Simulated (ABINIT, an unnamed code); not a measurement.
# Converging GW for MgTe (Fm-3m) in ABINIT

What does each rung of G0W0 on MgTe (Fm-3m) cost, and what does it buy?

Main program and level: ABINIT 10.8.3; LDA and many-body steps on it, plane waves.

## 1. The structure

It takes space group Fm-3m (No. 225, cubic). The conventional cell has a = 5.945 Å, b = 5.945 Å, c = 5.945 Å, α = 90.00°, β = 90.00°, γ = 90.00°. Mg has 6 Te at 2.97 Å nearest. Te has 6 Mg at 2.97 Å nearest. Farther neighbours and most contacts between anions are not listed.

Structure file:

```cif
data_structure
_symmetry_space_group_name_H-M 'P 1'
_symmetry_Int_Tables_number 1
_cell_length_a 4.2036
_cell_length_b 4.2036
_cell_length_c 4.2036
_cell_angle_alpha 60.000
_cell_angle_beta 60.000
_cell_angle_gamma 60.000
_cell_volume 52.52
loop_
_atom_site_label
_atom_site_type_symbol
_atom_site_fract_x
_atom_site_fract_y
_atom_site_fract_z
_atom_site_occupancy
Mg1 Mg 0.00000 0.00000 0.00000 1
Te2 Te 0.50000 0.50000 0.50000 1
```

The cell and positions are those that the Materials Project relaxed with its own functionals (PBE, PBE+U or r2SCAN), kept fixed. This is not the form that MgTe usually takes at ambient conditions. Spin-orbit coupling is left out unless a step names it.

## 2. Empty states on the mesh, 4×4×4 mesh, 185 bands

This step: ABINIT 10.8.3; DFT, LDA, plane waves, norm-conserving pseudopotentials.

The sums over transitions need many empty states on a uniform mesh; this step solves for them.

Contents of run.abi:

```
acell 3*1.0 Angstrom
rprim 
  -0.000000000000 2.972395220000 2.972395220000
  2.972395220000 -0.000000000000 2.972395220000
  2.972395220000 2.972395220000 -0.000000000000
ntypat 2
znucl 12 52
natom 2
typat 1 2
xred 
  0.000000000000 0.000000000000 0.000000000000
  0.500000000000 0.500000000000 0.500000000000
pp_dirpath "pseudos"
pseudos "Mg.upf, Te.upf"
ecut 38
ngkpt 4 4 4
nshiftk 1
shiftk 0 0 0
kptopt 1
chksymbreak 0
iscf -2
irdden 1
istwfk *1
nband 185
nbdbuf 16
tolwfr 1e-09
nstep 60
prtvol 0
indata_prefix "in"
outdata_prefix "out"
tmpdata_prefix "tmp"
```

Run with:

```sh
OMP_NUM_THREADS=1 mpirun -n 4 abinit run.abi > log
```

Numbers of over 12 decimals in the logs are rounded to 6 here.

The program printed:

```text
.Version 10.8.3 of ABINIT. v10.8.2 released Aug 2026.

 Symmetries : space group Fm -3 m (#225); Bravais cF (face-center cubic)
[... echo of the input left out ...]
== DATASET  1 ==================================================================
-   mpi_nproc: 4, omp_nthreads: 1 (-1 if OMP is not activated)

--- !DatasetInfo
iteration_state: {dtset: 1, }
dimensions: {natom: 2, nkpt: 8, mband: 185, nsppol: 1, nspinor: 1, nspden: 1, mpw: 3996, }
cutoff_energies: {ecut:  38.0, pawecutdg:  -1.0, }
[...]
4.16991    4.16991    4.17209    4.17209    4.17209    4.17649    4.23653    4.23653
   4.23653    4.40579    4.43473    4.43473    4.43473    4.63230    4.63650    4.69667
   4.71310
 prteigrs : prtvol=0 or 1, do not print more k-points.

== END DATASET(S) ==============================================================
================================================================================

 -outvars: echo values of variables after computation  --------
            nband         185
             nkpt           8
          spgroup         225
 [... the other variables as echoed above ...]

 Calculation completed.
```

Elapsed: 52 s, on 4 MPI ranks of Intel Xeon Platinum 8488C (Sapphire Rapids), shared host; peak memory 0.43 GiB; 3.4 min of CPU time.

This step gave:

```
gap                                                           : 0.3532 eV
k of the valence top                                          : 0, 0, 0
k of the conduction bottom                                    : 0.5, 0.5, 0
least direct gap                                              : 1.995 eV
k points computed                                             : 8
lowest point of the top converged band, above the valence top : 108.7220 eV
```

On this mesh the gap is 0.353 eV.

The density comes from a self-consistent run that is not shown.

## 3. Screening, 4×4×4 mesh, 32 bands, screening to 76.2 eV

The RPA dielectric matrix is built and inverted for each q.

This step: RPA screening on LDA, plane waves, norm-conserving pseudopotentials.

Edit run.abi of step 2 so:

```diff
@@ -20,10 +20,11 @@
 chksymbreak 0
-iscf -2
-irdden 1
 istwfk *1
-nband 185
-nbdbuf 16
-tolwfr 1e-09
-nstep 60
-prtvol 0
+occopt 1
+irdwfk 1
+optdriver 3
+nband 32
+ecuteps 2.8
+inclvkb 2
+awtr 1
+symchi 1
 indata_prefix "in"
```

The program printed:

```text
.Version 10.8.3 of ABINIT. v10.8.2 released Aug 2026.

 Symmetries : space group Fm -3 m (#225); Bravais cF (face-center cubic)
[... echo of the input left out ...]
== DATASET  1 ==================================================================
-   mpi_nproc: 4, omp_nthreads: 1 (-1 if OMP is not activated)

--- !DatasetInfo
iteration_state: {dtset: 1, }
dimensions: {natom: 2, nkpt: 8, mband: 32, nsppol: 1, nspinor: 1, nspden: 1, mpw: 3996, }
cutoff_energies: {ecut:  38.0, pawecutdg:  -1.0, }
electrons: {nelect:   2.60000000E+01, charge:   0.00000000E+00, occopt:   1.00000000E+00, tsmear:   1.00000000E-02, }

 SCREENING: Calculation of the susceptibility and dielectric matrices

 Based on a program developped by R.W. Godby, V. Olevano, G. Onida, and L. Reining.
 Incorporated in ABINIT by V. Olevano, G.-M. Rignanese, and M. Torrent.
.Using double precision arithmetic ; gwpc =  8

[... cell and pseudopotentials left out ...]
--------------------------------------------------------------------------------

 ==== K-mesh for the wavefunctions ====
 Number of points in the irreducible wedge :     8
[... list of points left out ...]
 Together with 48 symmetry operations and time-reversal symmetry
 yields    64 points in the full Brillouin Zone.

 ==== Q-mesh for the screening function ====
 Number of points in the irreducible wedge :     8
[... list of points left out ...]
 Together with 48 symmetry operations and time-reversal symmetry
 yields    64 points in the full Brillouin Zone.

 setmesh: FFT mesh size selected  =    27x   27x   27
          total number of points  =        19683

 vcoul_init : cutoff-mode = AUXILIARY_FUNCTION
 q-points for optical limit:   1
     1)      0.000010    0.000020    0.000030

- screening: taking advantage of time-reversal symmetry
- Maximum band index for partially occupied states nbvw = 13
- Remaining bands to be divided among processors   nbcw = 19
- Number of bands treated by each node ~4

 Number of electrons calculated from density =   26.0000; Expected =   26.0000
 average of density, n =  0.073355
 r_s =    1.4819
 omega_plasma =   26.1258 [eV]

 calculating chi0 at frequencies [eV] :
  1    0.000000E+00    0.000000E+00
  2    0.000000E+00    2.612577E+01

--------------------------------------------------------------------------------
  q-point number  1        q = ( 0.000000, 0.000000, 0.000000) [r.l.u.]
--------------------------------------------------------------------------------
[... chi0 elements left out ...]
 For q-point:  0.000010 0.000020 0.000030
  dielectric constant =  13.7048
  dielectric constant without local fields =  15.7005

  Average fulfillment of the sum rule on Im[epsilon] for q-point    1 :     24.11  [%]
[... wings left out ...]
  q-point number  2        q = ( 0.250000, 0.000000, 0.000000) [r.l.u.]
--------------------------------------------------------------------------------
[... chi0 elements left out ...]
  Average fulfillment of the sum rule on Im[epsilon] for q-point    2 :     38.09  [%]

 [... 6 further q-points ...]
```

It took 6.4 s on 4 MPI ranks; peak memory 0.59 GiB; 24 s of CPU time.

This step gave:

```yaml
eps_infinity_with_local_fields_on_this_mesh_along_the_program_s_q_direction: 13.70
the_same_without_local_fields: 15.70
plasma_frequency: 26.13 eV
plane_waves_in_the_screening_matrix: 65
```

Local fields lower ε∞ by 13 %. On a Γ-centred mesh this coarse the value itself is usually too large, while a short band sum pulls it down.

## 4. 32 bands, 76.2 eV

The self-energy is evaluated for the states that the input lists, and the levels follow from it, in one-shot runs by the linearised quasiparticle equation.

This step: G0W0 on LDA, plane waves, norm-conserving pseudopotentials.

Edit run.abi of step 3 so:

```diff
@@ -23,8 +23,17 @@
 irdwfk 1
-optdriver 3
+optdriver 4
 nband 32
+gwcalctyp 0
+ecutsigx 38
+symsigma 1
+nkptgw 2
+kptgw 
+  0.0000000000 0.0000000000 0.0000000000
+  0.5000000000 0.5000000000 0.0000000000
+bdgw 
+  11 17
+  12 15
 ecuteps 2.8
-inclvkb 2
-awtr 1
-symchi 1
+irdscr 1
+ppmodel 1
 indata_prefix "in"
```

The program printed:

```text
.Version 10.8.3 of ABINIT. v10.8.2 released Aug 2026.

 Symmetries : space group Fm -3 m (#225); Bravais cF (face-center cubic)
[... echo of the input left out ...]
== DATASET  1 ==================================================================
-   mpi_nproc: 4, omp_nthreads: 1 (-1 if OMP is not activated)

--- !DatasetInfo
iteration_state: {dtset: 1, }
dimensions: {natom: 2, nkpt: 8, mband: 32, nsppol: 1, nspinor: 1, nspden: 1, mpw: 3996, }
cutoff_energies: {ecut:  38.0, pawecutdg:  -1.0, }
electrons: {nelect:   2.60000000E+01, charge:   0.00000000E+00, occopt:   1.00000000E+00, tsmear:   1.00000000E-02, }

 SIGMA: Calculation of the GW corrections

 Based on a program developped by R.W. Godby, V. Olevano, G. Onida, and L. Reining.
 Incorporated in ABINIT by V. Olevano, G.-M. Rignanese, and M. Torrent.
.Using double precision arithmetic ; gwpc =  8

[... cell and pseudopotentials left out ...]
--------------------------------------------------------------------------------

 ==== K-mesh for the wavefunctions ====
 Number of points in the irreducible wedge :     8
[... list of points left out ...]
 Together with 48 symmetry operations and time-reversal symmetry
 yields    64 points in the full Brillouin Zone.

 ==== Q-mesh for screening function ====
 Number of points in the irreducible wedge :     8
[... list of points left out ...]
 Together with 48 symmetry operations and time-reversal symmetry
 yields    64 points in the full Brillouin Zone.

 vcoul_init : cutoff-mode = AUXILIARY_FUNCTION
 q-points for optical limit:   1
     1)      0.000010    0.000020    0.000030
 setmesh: FFT mesh size selected  =    45x   45x   45
          total number of points  =        91125

 Number of electrons calculated from density =   26.0000; Expected =   26.0000
 average of density, n =  0.073355
 r_s =    1.4819
 omega_plasma =   26.1258 [eV]

 === KS Band Gaps ===
  >>>> For spin  1
   Minimum direct gap =   1.9950 [eV], located at k-point      :   0.0000  0.0000  0.0000
   Fundamental gap    =   0.3532 [eV], Top of valence bands at :   0.0000  0.0000  0.0000
                                       Bottom of conduction at :   0.5000  0.5000  0.0000
 SIGMA fundamental parameters:
 PLASMON POLE MODEL  1
 number of plane-waves for SigmaX                 3839
 number of plane-waves for SigmaC and W             65
 number of plane-waves for wavefunctions          3839
 number of bands                                    32
 number of independent spin polarizations            1
 number of spinorial components                      1
 number of k-points in IBZ                           8
 number of q-points in IBZ                           8
 number of symmetry operations                      48
 number of k-points in BZ                           64
 number of q-points in BZ                           64
 number of frequencies for dSigma/dE                 9
 frequency step for dSigma/dE [eV]                0.25
 number of omega for Sigma on real axis              0
 max omega for Sigma on real axis  [eV]           0.00
 zcut for avoiding poles [eV]                     0.10

 EPSILON^-1 parameters (SCR file):
 dimension of the eps^-1 matrix on file             65
 dimension of the eps^-1 matrix used                65
 number of plane-waves for wavefunctions          3839
 number of bands                                    32
 number of q-points in IBZ                           8
 number of frequencies                               2
 number of real frequencies                          1
 number of imag frequencies                          1

 matrix elements of self-energy operator (all in [eV])

 Perturbative Calculation

--- !SelfEnergy_ee
iteration_state: {dtset: 1, }
kpoint     : [   0.000,    0.000,    0.000, ]
spin       : 1
KS_gap     :    1.995
QP_gap     :    3.318
Delta_QP_KS:    1.323
data: !SigmaeeData |
     Band     E0 <VxcDFT>   SigX SigC(E0)      Z dSigC/dE  Sig(E)    E-E0       E
       11   4.107 -12.396 -15.095   2.258   0.794  -0.260 -12.746  -0.349   3.757
       12   4.107 -12.396 -15.095   2.258   0.794  -0.260 -12.746  -0.349   3.757
       13   4.107 -12.396 -15.095   2.258   0.794  -0.260 -12.746  -0.349   3.757
       14   6.102 -11.658  -7.337  -3.112   0.805  -0.243 -10.685   0.973   7.075
       15  10.177  -8.840  -3.933  -3.643   0.802  -0.247  -7.826   1.014  11.191
       16  10.177  -8.840  -3.933  -3.643   0.802  -0.247  -7.826   1.014  11.191
       17  10.177  -8.840  -3.933  -3.643   0.802  -0.247  -7.826   1.014  11.191

--- !SelfEnergy_ee
iteration_state: {dtset: 1, }
kpoint     : [   0.500,    0.500,    0.000, ]
spin       : 1
KS_gap     :    2.160
QP_gap     :    3.472
Delta_QP_KS:    1.312
data: !SigmaeeData |
     Band     E0 <VxcDFT>   SigX SigC(E0)      Z dSigC/dE  Sig(E)    E-E0       E
       12   2.300 -11.354 -14.423   2.509   0.781  -0.280 -11.791  -0.437   1.863
       13   2.300 -11.354 -14.423   2.509   0.781  -0.280 -11.791  -0.437   1.863
       14   4.460 -10.109  -6.236  -2.780   0.800  -0.250  -9.234   0.875   5.335
       15   7.221  -8.214  -3.962  -3.318   0.809  -0.236  -7.458   0.756   7.978

== END DATASET(S) ==============================================================
================================================================================

 -outvars: echo values of variables after computation  --------
           etotal      0.0000000000E+00
            nband          32
             nkpt           8
          spgroup         225
 [... the other variables as echoed above ...]

 Calculation completed.
```

Run time: 4 s. Hardware: 4 MPI ranks; peak memory 0.77 GiB; 14 s of CPU time.

This step gave:

```yaml
g0w0_gap_on_the_points_computed: 1.578 eV
starting_gap_on_the_mesh: 0.3532 eV
k_of_the_valence_top: 0, 0, 0
k_of_the_conduction_bottom: 0.5, 0.5, 0
z_at_the_valence_top: 0.794
z_at_the_conduction_bottom: 0.8
least_direct_g0w0_gap_on_the_computed_points: 3.318 eV
```

The gap on the mesh goes from 0.35 eV to 1.58 eV, a correction of +1.22 eV.

## 5. Screening, 4×4×4 mesh, 76 bands, screening to 141.5 eV

This step: RPA screening on LDA, plane waves, norm-conserving pseudopotentials.

Edit run.abi of step 4 so:

```diff
@@ -23,17 +23,8 @@
 irdwfk 1
-optdriver 4
-nband 32
-gwcalctyp 0
-ecutsigx 38
-symsigma 1
-nkptgw 2
-kptgw 
-  0.0000000000 0.0000000000 0.0000000000
-  0.5000000000 0.5000000000 0.0000000000
-bdgw 
-  11 17
-  12 15
-ecuteps 2.8
-irdscr 1
-ppmodel 1
+optdriver 3
+nband 76
+ecuteps 5.2
+inclvkb 2
+awtr 1
+symchi 1
 indata_prefix "in"
```

The program printed:

```text
.Version 10.8.3 of ABINIT. v10.8.2 released Aug 2026.

 Symmetries : space group Fm -3 m (#225); Bravais cF (face-center cubic)
[... echo of the input left out ...]
== DATASET  1 ==================================================================
-   mpi_nproc: 4, omp_nthreads: 1 (-1 if OMP is not activated)

--- !DatasetInfo
iteration_state: {dtset: 1, }
dimensions: {natom: 2, nkpt: 8, mband: 76, nsppol: 1, nspinor: 1, nspden: 1, mpw: 3996, }
cutoff_energies: {ecut:  38.0, pawecutdg:  -1.0, }
electrons: {nelect:   2.60000000E+01, charge:   0.00000000E+00, occopt:   1.00000000E+00, tsmear:   1.00000000E-02, }

 SCREENING: Calculation of the susceptibility and dielectric matrices

 Based on a program developped by R.W. Godby, V. Olevano, G. Onida, and L. Reining.
 Incorporated in ABINIT by V. Olevano, G.-M. Rignanese, and M. Torrent.
.Using double precision arithmetic ; gwpc =  8

[... cell and pseudopotentials left out ...]
--------------------------------------------------------------------------------

 ==== K-mesh for the wavefunctions ====
 Number of points in the irreducible wedge :     8
[... list of points left out ...]
 Together with 48 symmetry operations and time-reversal symmetry
 yields    64 points in the full Brillouin Zone.

 ==== Q-mesh for the screening function ====
 Number of points in the irreducible wedge :     8
[... list of points left out ...]
 Together with 48 symmetry operations and time-reversal symmetry
 yields    64 points in the full Brillouin Zone.

 setmesh: FFT mesh size selected  =    30x   30x   30
          total number of points  =        27000

 vcoul_init : cutoff-mode = AUXILIARY_FUNCTION
 q-points for optical limit:   1
     1)      0.000010    0.000020    0.000030

- screening: taking advantage of time-reversal symmetry
- Maximum band index for partially occupied states nbvw = 13
- Remaining bands to be divided among processors   nbcw = 63
- Number of bands treated by each node ~15

 Number of electrons calculated from density =   26.0000; Expected =   26.0000
 average of density, n =  0.073355
 r_s =    1.4819
 omega_plasma =   26.1258 [eV]

 calculating chi0 at frequencies [eV] :
  1    0.000000E+00    0.000000E+00
  2    0.000000E+00    2.612577E+01

--------------------------------------------------------------------------------
  q-point number  1        q = ( 0.000000, 0.000000, 0.000000) [r.l.u.]
--------------------------------------------------------------------------------
[... chi0 elements left out ...]
 For q-point:  0.000010 0.000020 0.000030
  dielectric constant =  13.7842
  dielectric constant without local fields =  15.7435

  Average fulfillment of the sum rule on Im[epsilon] for q-point    1 :     55.03  [%]
[... wings left out ...]
  q-point number  2        q = ( 0.250000, 0.000000, 0.000000) [r.l.u.]
--------------------------------------------------------------------------------
[... chi0 elements left out ...]
  Average fulfillment of the sum rule on Im[epsilon] for q-point    2 :     69.98  [%]

 [... 6 further q-points ...]
```

The job ended after 19 s (4 MPI ranks; peak memory 0.84 GiB; 74 s of CPU time).

This step gave:

```yaml
eps_infinity_with_local_fields_on_this_mesh_along_the_program_s_q_direction: 13.78
the_same_without_local_fields: 15.74
plasma_frequency: 26.13 eV
plane_waves_in_the_screening_matrix: 181
```

[end of part 1 of 2]

[Paths, hosts, dates, memory and timing lines, banners, echoed tables and standing remarks are left out of the program output.]

[Logs are printed without paths, hosts, clocks, repeated set-up lines and the standing remarks that a program may print on its own settings, such as how far it seeks lower states.]

[Runs of the session that timed out or met a known fault of the program may be left out.]

[Hosts, paths, dates, database ids (printed as entryN), source tags and the programs' standing remarks are cut or masked in the printed files.]

[G0W0 gaps are taken among the corrected bands and points alone; a level outside them can change the order at an edge.]

[Where the unnamed code stands beside ABINIT at settings called matched, ABINIT's density can come from a denser mesh and the files from another edition; pairs whose starting gaps differed by over 0.03 eV were left out, so agreement reads better than it is.]
